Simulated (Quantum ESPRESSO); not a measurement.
# N K ELNES/XANES of Li2HN (Imm2) from DFT

What does one-electron theory with a core hole give for the N K edge of Li2HN (Imm2)?

Calculated with Quantum ESPRESSO 7.5; X-ray absorption near-edge structure, plane-wave PAW PBEsol, one-electron final states by a Lanczos continued fraction.

Most raw output is cut from this account.

**1. The structure**

Symmetry: Imm2, No. 44, orthorhombic system. Conventional cell: a = 3.546 Å, b = 5.415 Å, c = 3.455 Å, α = 90.00°, β = 90.00°, γ = 90.00°. Nearest to N lie 1 H at 1.03 Å and 6 Li at 2.11 to 2.14 Å. Nearest to Li lie 1 H at 1.82 Å and 3 N at 2.11 to 2.14 Å. H has 1 N at 1.03 Å and 2 Li at 1.82 Å nearest. Farther neighbours and most contacts between anions are not listed.

**2. The field without a hole**

A plain self-consistent run shows whether there is a gap, which decides the set-up of the core-hole run.

scf.in reads:

```
&control
   calculation='scf', prefix='x', pseudo_dir='../pp', outdir='tmp', tprnfor=.true.
/
&system
   ibrav=0, nat=4, ntyp=3, nbnd=10
   ecutwfc=50, ecutrho=410
   occupations='smearing', smearing='mv', degauss=0.015
/
&electrons
   conv_thr=4.0e-08, electron_maxstep=120
   mixing_beta=0.5
/
ATOMIC_SPECIES
N3 1.0 N.pbesol-n-kjpaw.UPF
Li 1.0 Li.pbesol-sl-kjpaw.UPF
H 1.0 H.pbesol-n-kjpaw.UPF
CELL_PARAMETERS angstrom
  -1.77319500 2.70737500 1.72757100
  1.77319500 -2.70737500 1.72757100
  1.77319500 2.70737500 -1.72757100
ATOMIC_POSITIONS crystal
N3   0.93843500 0.93843500 0.00000000
Li   0.23816300 0.52203800 0.71612500
Li   0.80591300 0.52203800 0.28387500
H    0.23748900 0.23748900 0.00000000
K_POINTS automatic
11 11 11 0 0 0
```

N.pbesol-n-kjpaw.ld1.in reads:

```
&input
   title='N', zed=7., rel=1, iswitch=3, dft='PBESOL',
   config='[He] 2s2 2p3'
/
&inputp
   file_pseudopw='N.pbesol-n-kjpaw.UPF', author='',
   lpaw=.true.,
   pseudotype=3,
   lloc=-1,
   rcloc=1.2,
   which_augfun='PSQ',
   rmatch_augfun_nc=.true.,
   nlcc=.true.,
   new_core_ps=.true.,
   rcore=0.7,
   tm=.true.,
   lgipaw_reconstruction=.true., use_paw_as_gipaw=.true.
/
4
2S  1  0  2.00  0.00  1.00  1.30  0.0
2S  1  0  0.00  2.00  1.00  1.30  0.0
2P  2  1  3.00  0.00  0.90  1.35  0.0
2P  2  1  0.00  0.05  0.90  1.35  0.0
```

Li.pbesol-sl-kjpaw.ld1.in reads:

```
&input
   title='Li', zed=3., rel=1, iswitch=3, dft='PBESOL',
   config='[He] 2s1 2p0'
/
&inputp
   file_pseudopw='Li.pbesol-sl-kjpaw.UPF', author='',
   lpaw=.true.,
   pseudotype=3,
   lloc=-1,
   rcloc=1.0,
   which_augfun='PSQ',
   rmatch_augfun_nc=.true.,
   tm=.true.,
   lgipaw_reconstruction=.true., use_paw_as_gipaw=.true.
/
4
1S  1  0  2.00  0.00  0.80  1.55  0.0
2S  2  0  1.00  0.00  0.80  1.55  0.0
2P  2  1  0.00  0.00  0.85  2.00  0.0
2P  2  1  0.00  1.00  0.85  2.00  0.0
```

H.pbesol-n-kjpaw.ld1.in reads:

```
&input
   title='H', zed=1., rel=1, iswitch=3, dft='PBESOL',
   config='1s1 2p-2'
/
&inputp
   file_pseudopw='H.pbesol-n-kjpaw.UPF', author='',
   lpaw=.true.,
   pseudotype=3,
   lloc=1,
   which_augfun='PSQ',
   rmatch_augfun_nc=.true.,
   tm=.true.,
   lgipaw_reconstruction=.true., use_paw_as_gipaw=.true.
/
3
1S  1  0  1.00  0.00  0.80  1.00  0.0
1S  1  0  0.00  0.05  0.80  1.00  0.0
2P  2  1 -1.00  0.05  0.75  0.75  0.0
```

On the command line:

```console
> OMP_NUM_THREADS=1 mpirun --oversubscribe --bind-to none -np 4 pw.x -nk 4 -in scf.in > scf.out
```

Wall time 7.9 s (4 MPI ranks of Intel Xeon 6975P-C (Granite Rapids), shared host); peak memory 0.08 GiB.

Absorbing atoms carry a label of their own (element plus a letter or digit), as the spectrum program needs them as separate species.

The mesh shows a gap of 2.72 eV, so the hole is first treated in a charged cell, without the excited electron.

**3. Spectrum without a core hole, N atom 1**

Without a hole the spectrum is the empty density of states of the right symmetry on the absorber, weighted by matrix elements. It needs only the small cell and serves as the baseline.

The absorber has 1 H at 1.03 Å, 2 Li at 2.11 Å, 4 Li at 2.14 Å and 2 Li at 2.54 Å (9-fold, site symmetry mm2).

xspectra.in reads:

```
&input_xspectra
   calculation='xanes_dipole', edge='K'
   prefix='x', outdir='tmp', xiabs=1, xe0=4.0016
   xonly_plot=.false., x_save_file='xanes.sav'
   xniter=3000, xcheck_conv=20, xerror=0.005
   xcoordcrys=.false., xepsilon(1)=1, xepsilon(2)=0, xepsilon(3)=0
/
&plot
   xnepoint=413, xemin=-10, xemax=45, terminator=.true., cut_occ_states=.true.
   xgamma=0.4
/
&pseudos
   filecore='../N.wfc'
/
&cut_occ
   cut_desmooth=0.1, cut_stepl=0.05, cut_stepu=0.05, cut_ierror=1e-5
/
9 9 9 0 0 0
```

On the command line:

```console
> OMP_NUM_THREADS=1 mpirun --oversubscribe --bind-to none -np 4 xspectra.x -nk 4 -in xspectra.in > xspectra.out
```

The job ended after 56 s (4 MPI ranks; peak memory 0.1 GiB).

The N K spectrum, N atom 1, no core hole (energy from the lowest empty level; intensity scaled to a mean of 1 over the first 20 eV; the points at xe0, where the cut of filled states can leave a spike, are interpolated; polarised curves are means over the symmetry-equivalent atoms):

```csv
E (eV),isotropic,ε ∥ x,ε ∥ y,ε ∥ z
-2.00,0.04,0.04,0.04,0.06
-1.25,0.06,0.05,0.05,0.08
-0.50,0.10,0.07,0.08,0.13
0.25,0.21,0.15,0.17,0.30
1.00,0.52,0.38,0.43,0.76
1.75,0.94,0.65,0.72,1.44
2.50,1.03,0.61,0.84,1.65
3.25,0.66,0.52,0.56,0.91
4.00,0.96,0.96,0.81,1.10
4.75,1.22,1.05,1.28,1.32
5.50,1.45,0.90,1.81,1.64
6.25,1.85,0.95,2.40,2.18
7.00,2.11,1.57,2.11,2.63
7.75,1.70,2.15,1.45,1.49
8.50,1.47,2.38,1.10,0.92
9.25,1.27,2.18,0.83,0.79
10.00,0.70,0.90,0.57,0.64
10.75,0.60,0.70,0.56,0.55
11.50,0.56,0.53,0.62,0.52
12.25,0.39,0.35,0.45,0.38
13.00,0.40,0.36,0.50,0.36
13.75,0.65,0.60,0.85,0.49
14.50,0.94,0.86,1.31,0.65
15.25,0.99,0.92,1.24,0.80
16.00,0.88,0.99,0.77,0.86
16.75,1.20,1.48,0.96,1.16
17.50,1.43,1.51,1.15,1.62
18.25,0.99,0.77,0.77,1.45
19.00,0.91,0.53,0.72,1.48
19.75,0.72,0.53,0.51,1.13
20.50,0.64,0.46,0.48,0.99
21.25,0.70,0.47,0.67,0.96
22.00,0.67,0.49,0.60,0.90
22.75,0.76,0.60,0.73,0.94
23.50,0.79,0.79,0.73,0.85
24.25,0.64,0.65,0.57,0.70
25.00,0.67,0.54,0.61,0.86
25.75,0.69,0.55,0.69,0.82
26.50,0.59,0.48,0.63,0.66
27.25,0.49,0.49,0.50,0.47
28.00,0.45,0.43,0.45,0.49
28.75,0.43,0.45,0.41,0.44
29.50,0.42,0.44,0.41,0.41
30.25,0.45,0.51,0.46,0.40
31.00,0.50,0.62,0.45,0.44
31.75,0.48,0.53,0.47,0.43
```

Main maxima below 24 eV (height): 2.3 eV (1.11), 6.8 eV (2.13), 14.9 eV (1.02), 17.3 eV (1.46) and 23.2 eV (0.84). A K edge sees empty p states on the absorber.

**4. Another broadening**

The final state's lifetime shortens with energy, so measured features broaden above the edge; the saved Lanczos coefficients are redrawn with a width that grows.

xspectra_plot.in reads:

```
&input_xspectra
   calculation='xanes_dipole', edge='K'
   prefix='x', outdir='tmp', xiabs=1, xe0=4.0016
   xonly_plot=.true., x_save_file='xanes.sav'
   xniter=3000, xcheck_conv=20, xerror=0.005
   xcoordcrys=.false., xepsilon(1)=1, xepsilon(2)=0, xepsilon(3)=0
/
&plot
   xnepoint=413, xemin=-10, xemax=45, terminator=.true., cut_occ_states=.true.
   gamma_mode='variable', gamma_energy(1)=4, gamma_energy(2)=25, gamma_value(1)=0.3, gamma_value(2)=2.5
/
&pseudos
   filecore='../N.wfc'
/
&cut_occ
   cut_desmooth=0.1, cut_stepl=0.05, cut_stepu=0.05, cut_ierror=1e-5
/
9 9 9 0 0 0
```

On the command line:

```console
> OMP_NUM_THREADS=1 xspectra.x -in xspectra_plot.in > xspectra_plot.out
```

It took 17 s on 1 MPI rank; peak memory 0.08 GiB.

With a Lorentzian half width 0.3 eV up to 4 eV, rising linearly to 2.5 eV at 25 eV (counted from xe0, 1.4 eV below the zero used here), the maxima are 2.3 eV (1.25), 6.8 eV (1.90) and 17.1 eV (1.00).

**5. Reference energy of the supercell**

The photon energy needs a difference of total energies, so the cell and mesh of the coming hole run are first run without a hole.

scf.in reads:

```
&control
   calculation='scf', prefix='x', pseudo_dir='../pp', outdir='tmp', tprnfor=.true.
/
&system
   ibrav=0, nat=16, ntyp=3, nbnd=28
   ecutwfc=50, ecutrho=410
   occupations='fixed'
/
&electrons
   conv_thr=1.6e-07, electron_maxstep=120
   mixing_beta=0.5
/
ATOMIC_SPECIES
N 1.0 N.pbesol-n-kjpaw.UPF
Li 1.0 Li.pbesol-sl-kjpaw.UPF
H 1.0 H.pbesol-n-kjpaw.UPF
CELL_PARAMETERS angstrom
  -3.54639000 0.00000000 3.45514200
  -3.54639000 0.00000000 -3.45514200
  0.00000000 -5.41475000 3.45514200
ATOMIC_POSITIONS crystal
N    0.46921750 0.53078250 0.00000000
N    0.71921750 0.78078250 0.50000000
N    0.96921750 0.03078250 0.00000000
N    0.21921750 0.28078250 0.50000000
Li   0.86908150 0.63091850 0.78387500
Li   0.11908150 0.88091850 0.28387500
Li   0.36908150 0.13091850 0.78387500
Li   0.61908150 0.38091850 0.28387500
Li   0.40295650 0.59704350 0.71612500
Li   0.65295650 0.84704350 0.21612500
Li   0.90295650 0.09704350 0.71612500
Li   0.15295650 0.34704350 0.21612500
H    0.11874450 0.88125550 0.00000000
H    0.36874450 0.13125550 0.50000000
H    0.61874450 0.38125550 0.00000000
H    0.86874450 0.63125550 0.50000000
K_POINTS automatic
4 4 4 0 0 0
```

On the command line:

```console
> OMP_NUM_THREADS=1 mpirun --oversubscribe --bind-to none -np 4 pw.x -nk 4 -in scf.in > scf.out
```

The job ended after 19 s (4 MPI ranks; peak memory 0.17 GiB).

Reference energy: -7632.380 eV with the cores included.

**6. The atom with a core hole**

The frozen core must hold the hole, so the absorber gets a data set of its own.

N.pbesol-n-kjpaw-1sch.ld1.in reads:

```
&input
   title='N', zed=7., rel=1, iswitch=3, dft='PBESOL',
   config='1s1 2s2 2p4'
/
&inputp
   file_pseudopw='N.pbesol-n-kjpaw-1sch.UPF', author='',
   lpaw=.true.,
   pseudotype=3,
   lloc=-1,
   rcloc=1.2,
   which_augfun='PSQ',
   rmatch_augfun_nc=.true.,
   nlcc=.true.,
   new_core_ps=.true.,
   rcore=0.7,
   tm=.true.,
   zval=6,
   lgipaw_reconstruction=.true., use_paw_as_gipaw=.true.
/
4
2S  1  0  2.00  0.00  1.00  1.30  0.0
2S  1  0  0.00  2.00  1.00  1.30  0.0
2P  2  1  4.00  0.00  0.90  1.35  0.0
2P  2  1  0.00  0.05  0.90  1.35  0.0
```

On the command line:

```console
> ld1.x < N.pbesol-n-kjpaw-1sch.ld1.in > N.pbesol-n-kjpaw-1sch.ld1.out
```

Elapsed: 0.77 s, on 1 MPI rank; peak memory 0.12 GiB.

Removing the core electron and adding it to the valence shell costs the free atom 401.5 eV.

**7. Supercell with FCH, N atom 1**

The holes are 5.0 Å apart. The excited electron is left out and a uniform background balances the charge.

scf.in: that of step 5 with these lines changed.

```diff
@@ -4,5 +4,6 @@
 &system
-   ibrav=0, nat=16, ntyp=3, nbnd=28
+   ibrav=0, nat=16, ntyp=4, nbnd=28
    ecutwfc=50, ecutrho=410
    occupations='fixed'
+   tot_charge=1
 /
@@ -13,2 +14,3 @@
 ATOMIC_SPECIES
+N0 1.0 N.pbesol-n-kjpaw-1sch.UPF
 N 1.0 N.pbesol-n-kjpaw.UPF
@@ -21,3 +23,3 @@
 ATOMIC_POSITIONS crystal
-N    0.46921750 0.53078250 0.00000000
+N0   0.46921750 0.53078250 0.00000000
 N    0.71921750 0.78078250 0.50000000
```

On the command line:

```console
> OMP_NUM_THREADS=1 mpirun --oversubscribe --bind-to none -np 4 pw.x -nk 4 -in scf.in > scf.out
```

Elapsed: 15 s, on 4 MPI ranks; peak memory 0.17 GiB.

Energy with the hole: -7234.561 eV, cores included.

**8. Spectrum with FCH, N atom 1**

The Lanczos recursion gives the spectrum without computing empty bands; each polarisation needs a run of its own on the full k mesh. xe0 is set between filled and empty states, and states below it are cut. The file of filecore holds the core orbital, taken from the hole-free data set.

xspectra.in: that of step 3 with these lines changed.

```diff
@@ -2,3 +2,3 @@
    calculation='xanes_dipole', edge='K'
-   prefix='x', outdir='tmp', xiabs=1, xe0=4.0016
+   prefix='x', outdir='tmp', xiabs=1, xe0=3.7531
    xonly_plot=.false., x_save_file='xanes.sav'
@@ -17,2 +17,2 @@
 /
-9 9 9 0 0 0
+5 5 5 0 0 0
```

xspectra_1.in, as its differences from xspectra.in of step 8:

```diff
@@ -5,3 +5,3 @@
    xniter=3000, xcheck_conv=20, xerror=0.005
-   xcoordcrys=.false., xepsilon(1)=1, xepsilon(2)=0, xepsilon(3)=0
+   xcoordcrys=.false., xepsilon(1)=0, xepsilon(2)=1, xepsilon(3)=0
 /
```

xspectra_2.in, as its differences from xspectra_1.in of step 8:

```diff
@@ -5,3 +5,3 @@
    xniter=3000, xcheck_conv=20, xerror=0.005
-   xcoordcrys=.false., xepsilon(1)=0, xepsilon(2)=1, xepsilon(3)=0
+   xcoordcrys=.false., xepsilon(1)=0, xepsilon(2)=0, xepsilon(3)=1
 /
```

On the command line:

```console
> OMP_NUM_THREADS=1 mpirun --oversubscribe --bind-to none -np 4 xspectra.x -nk 4 -in xspectra.in > xspectra.out
```

Wall time 2.2 min (4 MPI ranks); peak memory 0.13 GiB; 8.6 min of CPU time.

The N K spectrum, N atom 1, full core hole (charged cell) (energy from the lowest empty level; intensity scaled to a mean of 1 over the first 20 eV; the points at xe0, where the cut of filled states can leave a spike, are interpolated; polarised curves are means over the symmetry-equivalent atoms):

```
E (eV)  isotropic  ε ∥ x  ε ∥ y  ε ∥ z
 -2.00       0.06   0.03   0.03   0.10
 -1.25       0.08   0.04   0.04   0.16
 -0.50       0.14   0.06   0.06   0.30
  0.25       0.35   0.11   0.09   0.84
  1.00       0.92   0.25   0.17   2.35
  1.75       1.40   0.41   0.44   3.35
  2.50       1.03   0.58   0.87   1.62
  3.25       1.02   0.67   1.15   1.22
  4.00       1.31   1.13   1.05   1.75
  4.75       1.86   1.53   1.54   2.52
  5.50       1.62   0.97   2.23   1.65
  6.25       1.76   1.35   1.94   1.98
  7.00       1.83   2.01   1.71   1.78
  7.75       1.44   2.44   1.13   0.73
  8.50       0.99   1.57   0.81   0.58
  9.25       0.78   1.00   0.58   0.76
 10.00       0.57   0.69   0.49   0.54
 10.75       0.43   0.50   0.44   0.36
 11.50       0.46   0.50   0.46   0.42
 12.25       0.49   0.40   0.54   0.54
 13.00       0.39   0.32   0.38   0.46
 13.75       0.50   0.44   0.59   0.48
 14.50       0.91   0.80   1.07   0.85
 15.25       1.11   0.91   1.34   1.06
 16.00       1.00   0.96   0.87   1.17
 16.75       1.02   1.09   0.61   1.36
 17.50       1.19   1.27   0.85   1.46
 18.25       1.01   0.73   0.91   1.39
 19.00       0.69   0.41   0.61   1.06
 19.75       0.65   0.37   0.55   1.05
 20.50       0.58   0.47   0.45   0.83
 21.25       0.48   0.36   0.40   0.68
 22.00       0.59   0.42   0.60   0.76
 22.75       0.59   0.54   0.55   0.69
 23.50       0.69   0.69   0.73   0.65
 24.25       0.59   0.59   0.63   0.56
 25.00       0.51   0.45   0.50   0.58
 25.75       0.51   0.43   0.51   0.59
 26.50       0.52   0.44   0.58   0.53
 27.25       0.44   0.42   0.52   0.39
 28.00       0.39   0.42   0.40   0.36
 28.75       0.37   0.44   0.36   0.32
 29.50       0.40   0.44   0.40   0.35
 30.25       0.40   0.48   0.38   0.34
 31.00       0.43   0.57   0.40   0.34
 31.75       0.45   0.54   0.46   0.35
```

Main maxima below 24 eV (height): 1.6 eV (1.48), 4.8 eV (1.87), 6.7 eV (1.96), 15.1 eV (1.12), 17.5 eV (1.20) and 23.8 eV (0.71). 

The hole costs E(hole) − E(ground) = 397.82 eV, and the lowest empty level of the hole cell lies at 4.70 eV, which puts the zero at 402.52 eV. One term is added: -7.82 eV, since the hole is spin-paired here and a spin-polarised one costs that much less in the free atom (computed apart). The photon energy is then 394.70 eV. The functional and the charged cell's background leave an error in such absolute values: in the free atom PBEsol prices this hole 1.8 eV below PBE (computed apart), and PBE is itself good to a few eV.

**9. Another broadening**

xspectra_plot.in: that of step 4 with these lines changed.

```diff
@@ -2,3 +2,3 @@
    calculation='xanes_dipole', edge='K'
-   prefix='x', outdir='tmp', xiabs=1, xe0=4.0016
+   prefix='x', outdir='tmp', xiabs=1, xe0=3.7531
    xonly_plot=.true., x_save_file='xanes.sav'
@@ -17,2 +17,2 @@
 /
-9 9 9 0 0 0
+5 5 5 0 0 0
```

On the command line:

```console
> OMP_NUM_THREADS=1 xspectra.x -in xspectra_plot.in > xspectra_plot.out
```

Wall time 5.3 s (1 MPI rank); peak memory 0.05 GiB.

With a Lorentzian half width 0.3 eV up to 4 eV, rising linearly to 2.5 eV at 25 eV (counted from xe0, 0.9 eV below the zero used here), the maxima are 1.5 eV (1.71), 2.7 eV (1.06), 4.8 eV (1.84), 6.5 eV (1.76) and 16.7 eV (0.91).

**10. Supercell with XCH, N atom 1**

The holes are 5.0 Å apart. The excited electron is kept in the cell, where it fills the lowest empty states and screens the hole.

Changed against the first core-hole run: core hole to XCH.

scf.in: that of step 7 with these lines changed.

```diff
@@ -4,6 +4,5 @@
 &system
-   ibrav=0, nat=16, ntyp=4, nbnd=28
+   ibrav=0, nat=16, ntyp=4, nbnd=30
    ecutwfc=50, ecutrho=410
-   occupations='fixed'
-   tot_charge=1
+   occupations='smearing', smearing='gaussian', degauss=0.003
 /
```

On the command line:

```console
> OMP_NUM_THREADS=1 mpirun --oversubscribe --bind-to none -np 4 pw.x -nk 4 -in scf.in > scf.out
```

The job ended after 18 s (4 MPI ranks; peak memory 0.17 GiB).

Energy with the hole: -7228.966 eV, cores included.

(Continued in part 2 of 2.)

[Logs are printed without paths, hosts, clocks, repeated set-up lines and the standing remarks that a program may print on its own settings, such as how far it seeks lower states.]

[Hosts, paths, dates, database ids (printed as entryN), source tags and the programs' standing remarks are cut or masked in the printed files.]

[Lists of maxima count a maximum above −3 eV only where it reaches 4 % of the highest in the window and stands out from its surroundings by 2 % of it (1.5 % where it reaches 55 %); shoulders and weaker maxima are passed over, and of the rest the first, up to two pre-edge ones and the few strongest are named.]
